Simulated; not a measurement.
# ZnO (P6_3mc): V_O, q = 0, part 2 of 2

How does the lattice of ZnO (P6_3mc) respond to V_O at charge 0, and which states lie at the filling edge? The model is a cell of 128 host atoms with 1 O taken out.

Plane-wave PAW DFT, PBEsol and HSE06 form with 0.375 exact exchange; relaxation and single points of a defect supercell.

So far. Step 3 (Levels and charges at this geometry): Under PBEsol at the first k-point of a 2×2×2 shifted mesh, the highest filled state is spread over 22 of 127 atoms, and the lowest empty one, 1.75 eV above it, is spread over 111 of 127 atoms.

## Step 4: Relaxing the atoms, HSE06 form with 0.375 exact exchange

Level of this step: plane-wave PAW DFT, HSE06 form with 0.375 exact exchange; relaxation of all atoms of a supercell.

A change of functional changes the forces, most of all where a carrier localises, so the structure is relaxed again under HSE06 form with 0.375 exact exchange.

The sampling is now the zone centre alone.

q0.hrelax/input.yaml reads:

```yaml
crystal:
  checkpoint: "../q0.relax.run"
  host: checkpoint
basis:
  ecutwfc: 420
  xc_grid: 2
hamiltonian:
  xc: { preset: hse06, exx: 0.375 }
kpoints:
  mp_grid: { grid: [1, 1, 1] }
scf:
  occupations: { method: fixed }
  max_iter: 60
output:
  forces: true
  charged_corrections:
    epsilon: [5.35, 5.35, 5.38]
    static_epsilon: [10.39, 10.39, 11.4]
    defect_position: [0.553438, 0.386771, 0.5]
relax:
  f_tol: 0.02
  max_steps: 40
  escape_saddle: false
checkpoint:
  read: "../q0.relax.run"
  write: "../q0.hrelax.run"
  compress: false
  write_wavefunctions: true
  write_every: 100000
```

Launch:

```
> dft run input.yaml --threads 10 --pin off --max-ram 65945MiB --backend cuda --events-out ev --progress --plain --runs-dir out
```

Numbers of over 12 decimals in the logs are rounded to 6 here.

What it wrote:

```text
[...]
Warning: checkpoint.read: hamiltonian.xc differs: saved pbesol, current {"exchange":"pbe","correlation":"pbe","exx":{"coeff":0.375,"omega":0.207870}}; the SCF iterates under this deck's functional from the saved state
[...]
davidson cushion auto → on  (no smearing: the cushion is to keep the highest requested band from converging to the state above it; pin scf.eigensolver.cushion to override)
[...]
GPU FFT provider: cuFFT
GPU libraries: cuBLAS 13.8.2, cuFFT 12.4.0, cuSOLVER 12.3.4
Crystal: 127 atoms, lattice volume = 1528.572 Å³
Basis set: ecut = 420 eV, 29931 PW (Γ), exchange–correlation on 216×216×180 points (8 copies of the dense FFT grid, shifted against one another)
Bands: 700, of which v1, the nominal top of the filled ones, is band 573 counted from 1 (572 counted from 0)
Symmetry: 1 space group operations
[...]
k-points: 1
[...]
GPU buffer pool allocated for 1049760 grid points (all kernels)
[...]
--- Relaxed structure (4 steps of the walk, 4 accepted, 0 SCFs on fresh bases) ---
  F+E_penalty+E_count = -248181.31423081 eV   max|allowed force component| = 1.650e-2 eV/Å
  atoms:
    - { symbol: Zn, position: [0.208538, 0.041545, 3.5825902061428873e-6] }
    - { symbol: Zn, position: [0.208406, 0.291093, 0.249546] }
[...]
- { symbol: Zn, position: [0.424576, 0.335751, 0.264407] }
[...]
- { symbol: O, position: [0.264994, 0.180099, 0.252847] }
[...]
- { symbol: Zn, position: [0.464179, 0.297497, 0.498940] }
[...]
- { symbol: O, position: [0.510852, 0.426580, 0.250733] }
    [... 7 atoms left out ...]
    - { symbol: Zn, position: [0.659038, 0.335701, 0.498937] }
    [... 5 atoms left out ...]
    - { symbol: O, position: [0.511091, 0.180437, 0.498943] }
    - { symbol: O, position: [0.511092, 0.426196, 0.745039] }
    [... 1 atom left out ...]
    - { symbol: O, position: [0.758799, 0.426696, 0.498944] }
    [... 20 atoms left out ...]
    - { symbol: Zn, position: [0.659118, 0.570303, 0.733495] }
    [... 9 atoms left out ...]
    - { symbol: O, position: [0.759064, 0.674793, 0.747155] }
    [... 1 atom left out ...]
[key lines of the parts left out:]
Free energy (F): -248181.314231 eV
Fermi energy:    6.313486 eV
```

Wall time 50 s (1 × NVIDIA H100 80GB HBM3 with 10 threads of AMD EPYC 7R13 (Zen 3), shared host); peak memory 3.4 GiB; 2.7 min of CPU time.

The steps of the relaxation:

| step | energy less that of the first step (eV) | largest force component (eV/Å) |
| --- | --- | --- |
| 1 | 0.0000 | 0.5281 |
| 2 | -0.0628 | 0.2471 |
| 3 | -0.0806 | 0.0315 |
| 4 | -0.0812 | 0.0165 |

The atoms that moved most (Å):

| atom | dx | dy | dz | length |
| --- | --- | --- | --- | --- |
| Zn20 | 0.002 | 0.000 | -0.101 | 0.101 |
| Zn86 | -0.073 | 0.042 | 0.028 | 0.088 |
| Zn8 | 0.000 | -0.080 | 0.026 | 0.084 |
| Zn116 | 0.069 | 0.040 | 0.025 | 0.083 |
| O92 | -0.014 | 0.008 | -0.020 | 0.026 |
| O93 | 0.018 | 0.008 | -0.016 | 0.026 |
| Zn23 | -0.011 | 0.006 | -0.022 | 0.025 |
| O15 | 0.003 | -0.019 | -0.016 | 0.025 |

The largest force component ends at 0.0165 eV/Å, within the tolerance of 0.02 eV/Å. The energy fell by 0.08 eV.

Neighbours of the ideal centre at the end:

| atom | distance (Å) |
| --- | --- |
| Zn116 | 1.847 |
| Zn20 | 1.853 |
| Zn86 | 1.857 |
| Zn8 | 1.858 |
| O126 | 3.173 |
| O95 | 3.176 |
| O93 | 3.177 |
| O92 | 3.178 |
| O78 | 3.180 |
| O15 | 3.184 |
| O106 | 3.207 |
| O120 | 3.208 |
| O91 | 3.214 |
| O12 | 3.214 |
| O73 | 3.221 |
| O11 | 3.221 |

## Step 5: Single point on the relaxed structure

This run also reports how far each state near the gap is spread.

q0.hyb/input.yaml reads:

```yaml
crystal:
  checkpoint: "../q0.hrelax.run"
  host: checkpoint
basis:
  ecutwfc: 420
  xc_grid: 2
hamiltonian:
  xc: { preset: hse06, exx: 0.375 }
kpoints:
  mp_grid: { grid: [1, 1, 1] }
scf:
  occupations: { method: fixed }
  max_iter: 60
output:
  forces: true
  charged_corrections:
    epsilon: [5.35, 5.35, 5.38]
    static_epsilon: [10.39, 10.39, 11.4]
    defect_position: [0.553438, 0.386771, 0.5]
  eigenvalues: true
  eigenstates: { localisation: true }
  populations: true
checkpoint:
  read: "../q0.hrelax.run"
  write: "../q0.hyb.run"
  compress: false
  write_wavefunctions: false
  write_every: 100000
```

What it wrote:

```text
[...]
Warning: at least one further symmetry operation maps every atom of the structure, as the run holds it, onto an atom to within 2.67e-5 (fractional), and is not used: no operation is sought that the atoms, as the run holds them, miss by more than 2.00e-5, [...]
[...]
GPU FFT provider: cuFFT
GPU libraries: cuBLAS 13.8.2, cuFFT 12.4.0, cuSOLVER 12.3.4
Crystal: 127 atoms, lattice volume = 1528.572 Å³
Basis set: ecut = 420 eV, 29931 PW (Γ), exchange–correlation on 216×216×180 points (8 copies of the dense FFT grid, shifted against one another)
Bands: 700, of which v1, the nominal top of the filled ones, is band 573 counted from 1 (572 counted from 0)
Symmetry: 1 space group operations
[...]
k-points: 1
[...]
GPU buffer pool allocated for 1049760 grid points (all kernels)
[...]
Frozen-core exchange: fock
[...]
[... 5 atoms left out ...]
  atom  92  O      0.01046935    -0.00615704     0.01123680
  atom  93  O     -0.01166057    -0.00617340     0.01039653
  [... 1 atom left out ...]
  atom  95  O      0.00166948    -0.00104511    -0.00137874
  [... 20 atoms left out ...]
  atom 116  Zn    -0.00369615    -0.00222097     0.00129044
  [... 9 atoms left out ...]
  atom 126  O     -0.00251748    -0.00018586     0.00111302
  [... 1 atom left out ...]
  max |Σ_I F_I| component: 3.88e-6 eV/Å
--- Band table (eV) ---
[...]
--- Löwdin populations: 127 sites ---
  site symbol       q [e]
     0     Zn     10.5077
     1     Zn     10.5077
[...]
7     Zn     10.7409
[...]
14      O      7.3351
[...]
19     Zn     10.7392
[...]
77      O      7.3345
  [... 7 atoms left out ...]
    85     Zn     10.7393
  [... 5 atoms left out ...]
    91      O      7.3357
    92      O      7.3351
  [... 1 atom left out ...]
    94      O      7.3350
  [... 20 atoms left out ...]
   115     Zn     10.7408
  [... 9 atoms left out ...]
   125      O      7.3345
  [... 1 atom left out ...]
  spilling = 0.009311 (of n_electrons = 1146.000000)
[key lines of the parts left out:]
Free energy (F): -248181.314231 eV
Fermi energy:    6.313487 eV
```

Elapsed: 14 s, on 1 × NVIDIA H100 80GB HBM3 with 10 threads; peak memory 3.2 GiB.

Under HSE06 form with 0.375 exact exchange at the zone centre alone, the highest filled state is spread over 12 of 127 atoms, and the lowest empty one, 2.60 eV above it, is spread over 122 of 127 atoms.

## Step 6: Single point

The energy is taken again at one point at (¼, ¼, ¼), on the same structure.

The sampling is now one point at (¼, ¼, ¼).

q0.hybq/input.yaml, as its differences from q0.hyb/input.yaml of step 5:

```diff
@@ -9,3 +9,3 @@
 kpoints:
-  mp_grid: { grid: [1, 1, 1] }
+  mp_grid: { grid: [1, 1, 1], shift: [0.25, 0.25, 0.25] }
 scf:
@@ -20,7 +20,5 @@
   eigenvalues: true
-  eigenstates: { localisation: true }
-  populations: true
 checkpoint:
   read: "../q0.hrelax.run"
-  write: "../q0.hyb.run"
+  write: "../q0.hybq.run"
   compress: false
```

What it wrote:

```text
[...]
Warning: kpoints.mp_grid.shift: disabling space-group detection — at a shift other than 0 and half a step a hybrid functional's run that is held to the crystal's symmetry can end above its lowest state, and by default nothing tells of it, so the full k-mesh [...]
[...]
GPU FFT provider: cuFFT
GPU libraries: cuBLAS 13.8.2, cuFFT 12.4.0, cuSOLVER 12.3.4
Crystal: 127 atoms, lattice volume = 1528.572 Å³
Basis set: ecut = 420 eV, 29931 PW (Γ), exchange–correlation on 216×216×180 points (8 copies of the dense FFT grid, shifted against one another)
Bands: 700, of which v1, the nominal top of the filled ones, is band 573 counted from 1 (572 counted from 0)
Symmetry: 1 space group operations
k-points: 1
[...]
GPU buffer pool allocated for 1049760 grid points (all kernels)
[...]
SCF iter   7: F=-248189.698587 eV  HF=-248189.698615 eV  |F-HF|=2.71e-5  |Δ(HF+E_count)|=   9.22e-6  Δρ=7.67e-5  dr2=3.96e-5  ethr=2.29e-8  ⟨swp⟩=3.0  Hψ=1728  notcnv=0
[...]
E sigma→0 (E₀):  -248181.685308 eV
Fermi energy:    6.528073 eV
[...]
--- Forces (eV/Å), atoms counted from 1 ---
  atom   1  Zn     0.01025384     0.01739047     0.01115535
  atom   2  Zn    -0.01514075     0.01846834     0.01803225
  [... 5 atoms left out ...]
  atom   8  Zn    -0.00314220     0.15876486    -0.05186347
  [... 6 atoms left out ...]
  atom  15  O      0.00119531    -0.03375938    -0.04405587
  [... 4 atoms left out ...]
  atom  20  Zn    -0.00156998     0.00096414     0.14978848
  [... 57 atoms left out ...]
  atom  78  O      0.00648560    -0.03655251     0.06193352
  [... 7 atoms left out ...]
  atom  86  Zn     0.13791527    -0.07957358    -0.04890486
  [... 5 atoms left out ...]
  atom  92  O     -0.03163169     0.01815187    -0.04046271
  atom  93  O      0.02981505     0.01571040    -0.04417248
  [... 1 atom left out ...]
  atom  95  O     -0.03149334     0.01810565     0.05996100
  [... 20 atoms left out ...]
  atom 116  Zn    -0.13950117    -0.07685776    -0.05196924
  [... 9 atoms left out ...]
  atom 126  O      0.03486708     0.01260259     0.06214871
  [... 1 atom left out ...]
  max |Σ_I F_I| component: 1.75e-4 eV/Å
--- Band table (eV) ---
[...]
[key lines of the parts left out:]
Free energy (F): -248181.685308 eV
```

It took 40 s on 1 × NVIDIA H100 80GB HBM3 with 10 threads; peak memory 6.2 GiB.

Under HSE06 form with 0.375 exact exchange at one point at (¼, ¼, ¼) the largest force component on this structure is 0.16 eV/Å, so it isn't at rest in these settings. Filled and empty levels lie 3.08 eV apart.

## Step 7: Results

```
charge                                                                                              : 0
total moment                                                                                        : none, the run has no spin polarisation
energy gained in the first finished relaxation of this state as set up                              : 1.91 eV, from the randomly displaced start
largest displacement from the ideal sites (HSE06 form with 0.375 exact exchange)                    : 0.14 Å, counted against the far atoms
atoms nearest to the centre (HSE06 form with 0.375 exact exchange)                                  : Zn 1.85, Zn 1.85, Zn 1.86, Zn 1.86, O 3.17, O 3.18, O 3.18, O 3.18, O 3.18, O 3.18, O 3.21, O 3.21, O 3.21, O 3.21 Å
highest filled state at the first k-point (PBEsol, 2×2×2 shifted mesh)                              : spread over 22 of 127 atoms
lowest empty state at the first k-point (PBEsol, 2×2×2 shifted mesh)                                : 1.75 eV above it, spread over 111 of 127 atoms
highest filled state at the first k-point (HSE06 form with 0.375 exact exchange, zone centre alone) : spread over 12 of 127 atoms
lowest empty state at the first k-point (HSE06 form with 0.375 exact exchange, zone centre alone)   : 2.60 eV above it, spread over 122 of 127 atoms
```

At charge 0 the cell relaxes by 1.91 eV from its start (a figure that depends in part on that start) in its first finished relaxation; after the last one (HSE06 form with 0.375 exact exchange) atoms stand up to 0.14 Å from the ideal sites; at the first k-point (PBEsol, 2×2×2 shifted mesh) the highest filled state is spread over 22 of 127 atoms and the lowest empty one lies 1.75 eV above it. place-levels (HSE06 form with 0.375 exact exchange) holds charge 0 at 0 μB, and puts (+1/0) at 2.23 eV (no change of the lowest state) above the valence top, with a gap of 3.40 eV. The energy fell by 1.906 eV from the randomly displaced start; against the sites as typed, Zn20 ends farthest off, by 0.24 Å, once the mean shift is taken out. Under HSE06 form with 0.375 exact exchange, first to last step the energy falls by 0.081 eV; the largest move, 0.10 Å, is that of Zn20. What this leaves open (HSE06 form with 0.375 exact exchange results): sampling at the zone centre alone can move energies of charged and open-shell states by tenths of an eV or more in cells of this size.

[Logs are printed without paths, hosts, clocks, repeated set-up lines and the standing remarks that a program may print on its own settings, such as how far it seeks lower states.]

[Hosts, paths, dates, database ids (printed as entryN), source tags and the programs' standing remarks are cut or masked in the printed files.]

[A defect's name tells the site on which it was built; relaxed atoms can leave that site.]

[For some hosts the program warned that the k-mesh of the response run may be too coarse for force constants and the static dielectric constant; such warnings are not shown here.]
